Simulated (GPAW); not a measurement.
# How ZnSe (Stilleite) absorbs and reflects light

Aim: the dielectric function of ZnSe (Stilleite), and the optical constants that follow from it.

Program: GPAW 26.7.0. Level of theory: DFT, LDA, plane-wave PAW (GPAW data sets), scalar-relativistic, RPA, optical limit. Results are calculated unless marked as measured.

## 1. The starting structure

Symmetry: F-43m, No. 216, cubic system. The conventional cell has a = 5.668 Å, b = 5.668 Å, c = 5.668 Å, α = 90.00°, β = 90.00°, γ = 90.00°. Se has 4 Zn at 2.45 Å nearest. Nearest to Zn lie 4 Se at 2.45 Å. Farther neighbours and most contacts between anions are not listed.

Coordinates:

```xyz
2
Lattice="0.0000 2.8338 2.8338 2.8338 0.0000 2.8338 2.8338 2.8338 0.0000" Properties=species:S:1:pos:R:3 pbc="T T T"
Se    4.2507    4.2507    4.2507
Zn    0.0000    0.0000    0.0000
```

## 2. Dielectric function, RPA

Transitions between filled and empty bands, summed over the zone, give the optical response, so mesh, band count and broadening shape it.

The induced potential is part of this response.

df.py

```python
from gpaw.response.df import DielectricFunction

df = DielectricFunction('full.gpw', frequencies={'type': 'nonlinear', 'domega0': 0.03, 'omega2': 8},
                        ecut=50,
                        eta=0.15,
                        nbands=32,
                        txt='df.txt')
for direction in ['x', 'z']:
    df.get_dielectric_function(xc='RPA', direction=direction, filename=f'df_{direction}.csv')
```

The run is started by

```
$ OMP_NUM_THREADS=1 python df.py
```

Numbers of over 12 decimals in the logs are rounded to 6 here.

Output:

```text
Using integrator: PointIntegrator
NonLinearFrequencyDescriptor(from 0.000 to 49.462 eV, 464 points)
Nonperiodic BCs:  [False False False]
Using integrator: PointIntegrator
NonLinearFrequencyDescriptor(from 0.000 to 49.462 eV, 464 points)
Nonperiodic BCs:  [False False False]

Calculating chi0 body with:
    Ground state adapter containing:
    Number of spins: 1
    Number of kpoints: 1331
    Number of irreducible kpoints: 56
    Number of completely occupied states: 9
    Number of partially occupied states: 9

    Linear response parametrization:
    q_c: [0.0, 0.0, 0.0]
    Number of frequency points: 464
    Planewave cutoff: 50.0
    Number of bands: 32
    Number of planewaves: 27
    Broadening (eta): 0.15

Integrating chi0 body.

Symmetries of q_c:
    Direct symmetries (Uq -> q): 24
    Indirect symmetries (TUq -> q): 24
In total 48 allowed symmetries.

56 groups of equivalent kpoints. 95.792637% reduction.

Integral kind: spectral function

Calculating chi0 optical extensions with:
    Ground state adapter containing:
    Number of spins: 1
    Number of kpoints: 1331
    Number of irreducible kpoints: 56
    Number of completely occupied states: 9
    Number of partially occupied states: 9

    Linear response parametrization:
    Number of frequency points: 464
    Planewave cutoff: 50.0
    Number of bands: 32
    Number of planewaves: 27
    Broadening (eta): 0.15
Integrating chi0 head and wings.

Symmetries of q_c:
    Direct symmetries (Uq -> q): 24
    Indirect symmetries (TUq -> q): 24
In total 48 allowed symmetries.

56 groups of equivalent kpoints. 95.792637% reduction.

Integral kind: spectral function wings
```

Run time: 7.5 s. Hardware: 1 thread of Arm Neoverse V2, shared host; peak memory 0.23 GiB.

Numbers from this step:

```
electronic dielectric constant ε∞, mean over x, y and z (by symmetry where fewer were run) : 7.709
main peak of Im epsilon, first axis                                                        : 5.231 eV
```

Some rows of df_x.csv (energy; Re and Im without local fields; Re and Im with them):

```text
0.000000, 8.446704, -0.000000, 7.709213, 0.000000
0.429336, 8.612802, 0.137651, 7.871246, 0.135043
0.878195, 9.316102, 0.906054, 8.563547, 0.908508
1.347938, 8.458407, 0.699345, 7.647671, 0.691492
1.840057, 9.392416, 2.759475, 8.535592, 2.751734
2.356191, 9.687518, 2.209097, 8.692883, 2.158577
2.898142, 10.858198, 3.428185, 9.669454, 3.253258
3.467895, 8.972691, 5.065569, 7.653505, 4.732869
4.067647, 6.025180, 6.471676, 4.740616, 6.098151
4.699832, 8.423375, 8.842445, 6.559306, 7.432713
5.367152, 3.289005, 12.762057, 3.048146, 10.193225
6.072622, -3.262572, 8.125778, -2.795798, 7.312223
6.819608, 0.997193, 8.036539, 1.111638, 5.268596
7.611886, -3.458009, 5.962994, -1.857960, 5.505941
8.453705, -2.823055, 3.523779, -1.826480, 3.475401
9.349861, -1.738712, 2.651254, -1.079335, 2.456220
10.305790, -1.761517, 1.910254, -1.141248, 2.034072
11.327680, -1.095741, 1.293565, -0.738997, 1.367445
12.422601, -0.827636, 0.906063, -0.611811, 1.038356
13.598673, -0.511657, 0.722782, -0.356076, 0.770609
```

The Im ε, E ∥ x or z has structure finer than the step of the table below, so its rows give means over 0.25 eV, whole bins alone (the curve runs from 0 to 14.0 eV). Peaks (eV: height): 3.220: 7.57, 3.850: 8.36, 5.221: 11.3, 7.438: 6.25.

Values under the direct gap are tails of Lorentzian lines. Im ε, E ∥ x or z against photon energy; means over each step:

```
photon energy (eV)  Im ε, E ∥ x or z
              0.25            0.0694
              0.50             0.178
              0.75             0.498
              1.00              1.54
              1.25             0.968
              1.50             0.771
              1.75              1.95
              2.00              2.08
              2.25              1.88
              2.50              2.56
              2.75              3.03
              3.00              4.46
              3.25              6.68
              3.50              5.09
              3.75              7.39
              4.00              6.94
              4.25              5.50
              4.50              6.12
              4.75              7.45
              5.00              8.28
              5.25              10.7
              5.50              10.5
              5.75              10.2
              6.00              8.49
              6.25              5.30
              6.50              4.45
              6.75              4.83
              7.00              5.94
              7.25              5.68
              7.50              6.01
              7.75              4.81
              8.00              4.16
              8.25              4.02
              8.50              3.42
              8.75              3.12
              9.00              2.62
              9.25              2.36
              9.50              2.42
              9.75              1.97
             10.00              2.02
             10.25              2.10
             10.50              1.84
             10.75              1.64
             11.00              1.44
             11.25              1.39
             11.50              1.29
             11.75              1.40
             12.00              1.41
             12.25              1.14
             12.50              1.03
             12.75             0.929
             13.00             0.919
             13.25             0.891
             13.50             0.780
             13.75             0.751
```

The Re ε, E ∥ x or z by photon energy:

photon energy (eV), Re ε, E ∥ x or z and a bar from the least value:
```
      0.0        7.7 ########################
      0.5        7.9 ########################
      1.0        8.3 #########################
      1.5        8.2 #########################
      2.0        7.5 #######################
      2.5        8.8 ##########################
      3.0       10.4 ##############################
      3.5        7.9 ########################
      4.0        4.7 #################
      4.5        6.7 #####################
      5.0        6.5 #####################
      5.5        2.5 ############
      6.0       -2.6 
      6.5       -0.4 #####
      7.0        0.3 #######
      7.5       -1.2 ###
      8.0       -1.7 ##
      8.5       -1.8 ##
      9.0       -1.7 ##
      9.5       -1.3 ###
     10.0       -0.8 ####
     10.5       -1.0 ####
     11.0       -0.8 ####
     11.5       -0.6 #####
     12.0       -0.7 ####
     12.5       -0.6 #####
     13.0       -0.4 #####
     13.5       -0.4 #####
```

The Im ε, E ∥ x or z has structure finer than the step of the table below, so its rows give means over 0.5 eV, whole bins alone (the curve runs from 0 to 14.0 eV). Peaks (eV: height): without local fields 3.22: 7.90, 3.85: 8.98, 5.22: 14.4, 6.93: 8.63; with local fields 3.22: 7.57, 3.85: 8.36, 5.22: 11.3, 7.44: 6.25.

Values under the direct gap are tails of Lorentzian lines. The Im ε, E ∥ x or z by photon energy; means over each step:

```
photon energy (eV)  without local fields  with local fields
               0.5                 0.202              0.199
               1.0                  1.22               1.23
               1.5                 0.945              0.933
               2.0                  2.10               2.08
               2.5                  2.61               2.53
               3.0                  5.09               4.82
               3.5                  6.16               5.75
               4.0                  7.35               6.87
               4.5                  7.21               6.25
               5.0                  11.1               8.74
               5.5                  12.9               10.5
               6.0                  9.43               8.25
               6.5                  6.03               4.53
               7.0                  7.92               5.68
               7.5                  6.71               5.69
               8.0                  4.70               4.25
               8.5                  3.56               3.50
               9.0                  2.62               2.65
               9.5                  2.38               2.32
              10.0                  2.18               2.03
              10.5                  1.76               1.86
              11.0                  1.38               1.46
              11.5                  1.29               1.32
              12.0                  1.20               1.36
              12.5                 0.886               1.02
              13.0                 0.851              0.919
              13.5                 0.733              0.793
```

Table of refractive index n and extinction k by photon energy:

```
photon energy (eV)      n       k
               0.0   2.78       0
               0.5   2.82  0.0306
               1.0   2.89   0.301
               1.5   2.87   0.127
               2.0   2.76   0.360
               2.5   3.00   0.440
               3.0   3.29   0.636
               3.5   2.94   0.833
               4.0   2.55    1.35
               4.5   2.80    1.07
               5.0   2.90    1.39
               5.5   2.59    2.04
               6.0   1.77    2.40
               6.5   1.44    1.56
               7.0   1.78    1.70
               7.5   1.61    1.94
               8.0   1.18    1.74
               8.5   1.01    1.67
               9.0  0.848    1.54
               9.5  0.862    1.43
              10.0  0.827    1.21
              10.5  0.742    1.24
              11.0  0.646    1.12
              11.5  0.626    1.01
              12.0  0.667    1.07
              12.5  0.549   0.946
              13.0  0.545   0.840
              13.5  0.491   0.789
```

The reflectivity at normal incidence, E ∥ x or z has structure finer than the step of the table below, so its rows give means over 0.25 eV, whole bins alone (the curve runs from 0 to 14.0 eV). Peaks (eV: height): 3.850: 32.9, 6.021: 47.4, 7.612: 41.6, 8.959: 41.6, 9.684: 39.8, 10.808: 38.5, 12.261: 36.5.

Reflectivity at normal incidence, E ∥ x or z against photon energy; means over each step:

photon energy (eV), reflectivity at normal incidence, E ∥ x or z (%) and a bar from the least value:
```
     0.25       22.3 #
     0.50       22.7 #
     0.75       23.6 ##
     1.00       23.6 ##
     1.25       21.6 
     1.50       23.4 ##
     1.75       25.4 #####
     2.00       23.2 ##
     2.25       24.6 ####
     2.50       25.8 #####
     2.75       26.8 ######
     3.00       30.1 ##########
     3.25       30.3 ##########
     3.50       27.6 #######
     3.75       31.9 ############
     4.00       29.4 #########
     4.25       26.2 #####
     4.50       28.3 ########
     4.75       31.0 ###########
     5.00       32.7 #############
     5.25       38.2 ####################
     5.50       39.3 #####################
     5.75       42.0 ########################
     6.00       46.7 ##############################
     6.25       42.0 ########################
     6.50       31.4 ############
     6.75       27.2 #######
     7.00       32.6 #############
     7.25       33.7 ##############
     7.50       38.7 ####################
     7.75       40.7 #######################
     8.00       39.1 #####################
     8.25       39.3 #####################
     8.50       40.6 #######################
     8.75       40.5 #######################
     9.00       41.3 #######################
     9.25       36.8 ##################
     9.50       37.3 ###################
     9.75       37.8 ###################
    10.00       31.9 ############
    10.25       34.8 ################
    10.50       35.5 #################
    10.75       37.7 ###################
    11.00       35.1 ################
    11.25       33.5 ##############
    11.50       31.4 ############
    11.75       28.1 ########
    12.00       32.2 #############
    12.25       35.8 #################
    12.50       33.9 ###############
    12.75       33.0 ##############
    13.00       29.9 ##########
    13.25       31.3 ############
    13.50       31.2 ###########
    13.75       29.9 ##########
```

At chosen wavelengths:

```
wavelength (nm)     n      k  R (%)     1/α
           1550  2.90  0.101   23.8  1.2 µm
           1064  2.69  0.239   21.3  354 nm
            800  2.90  0.140   23.9  454 nm
            633  2.76  0.418   22.9  120 nm
            450  3.05  0.508   26.7   70 nm
            405  3.36  0.786   31.5   41 nm
            365  2.76  0.883   26.0   33 nm
```

Below the direct gap, k and the depth come from the tails of the Lorentzian lines, not from transitions.

Rows near the edge hang on the gap, which this functional as a rule makes too small, and phonon-assisted absorption is left out.

## 3. Results

```yaml
electronic_dielectric_constant_eps_infinity_mean_over_x_y_and_z_by_symmetry_where_fewer_were_run_rpa: 7.71
main_peak_of_im_epsilon_first_axis: 5.23 eV
```

What this shows: At this level (LDA, RPA) ZnSe has ε∞ = 7.71 and n = 2.90 at 1550 nm, and Im ε peaks at 5.2 eV. Local fields change the static value along x from 8.45 to 7.71 (-9 %). Distinct maxima of Im ε, read by a parabola through the highest points, lie at 3.21 eV (7.6), 3.85 eV (8.4), 5.23 eV (11) and 5.56 eV (11). Excitons and phonon-assisted transitions are missing; LDA gaps are as a rule too small, which pulls the onset down and ε∞ up. The sum runs over mesh points, so small or evenly spaced maxima can still be ripples of the mesh. In this version of GPAW the matrix elements of the optical limit are incomplete, which can lower ε − 1 by up to a tenth where first-row anions or d states rule, and shift it by more in d metals.

[Machine, clock and banner lines and Python warnings are left out of the logs.]

[Logs are printed without paths, hosts, clocks, repeated set-up lines and the standing remarks that a program may print on its own settings, such as how far it seeks lower states.]

[Hosts, paths, dates, database ids (printed as entryN), source tags and the programs' standing remarks are cut or masked in the printed files.]
